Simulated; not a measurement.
Computed results, one entry a study.

```json
{"subject": "ZnNi (Pm-3m): from the cell to its phonons", "lattice_ang": [[2.8063, 0.0, -0.0], [0.0, 2.8063, 0.0], [-0.0, 0.0, 2.8063]], "atoms": [["Zn", 0.5, 0.5, 0.5], ["Ni", 1.0, 0.0, 1.0]], "method": "DFT LDA, scalar-relativistic, plane waves, PAW", "program": "unnamed code", "settings_of_one_run": "cutoff 420 eV, 16×16×16 k-mesh, 4×4×4 q-mesh, Methfessel-Paxton occupations, smearing width 0.15 eV", "cost": "1 run, 18 min in all on 4 threads of Arm Neoverse N1, shared host (the runs of this entry)", "notes": "The database entry behind the starting cell is an old determination (1936). The program’s warnings: eigensolver not converged. With no gap, or one that is small against the smearing, the frequencies hang on the k mesh and the smearing, most of all near Kohn anomalies. The phonon runs are without spin polarisation, although Ni often carries a moment. A phonon run warned that its eigensolver left some bands unconverged in a pass. These are harmonic frequencies at zero temperature: anharmonic shifts, linewidths and thermal expansion are left out.", "results": {"space_group_within_0p01_a": "Pm-3m", "volume_per_atom": "11.1 Å³", "electronic_character": "no gap on this mesh", "highest_optical_mode_at_the_zone_centre_no_lo_to_term": "260 cm⁻¹", "lowest_optical_zone_centre_mode": "260 cm⁻¹", "lowest_mode_on_the_q_mesh_acoustic_modes_at_gamma_apart": "48.3 cm⁻¹", "highest_frequency_on_the_path_or_at_a_solved_wavevector": "287 cm⁻¹", "zero_point_energy_per_atom": "34.9 meV", "heat_capacity_at_300_k": "23.2 J/(mol atoms K)", "vibrational_entropy_at_300_k": "30.3 J/(mol atoms K)", "debye_temperature_second_moment": "368 K", "imaginary_modes_on_the_4x4x4_q_mesh": "none"}}
```

[Logs are printed without paths, hosts, clocks, repeated set-up lines and the standing remarks that a program may print on its own settings, such as how far it seeks lower states.]

[Hosts, paths, dates, database ids (printed as entryN), source tags and the programs' standing remarks are cut or masked in the printed files.]
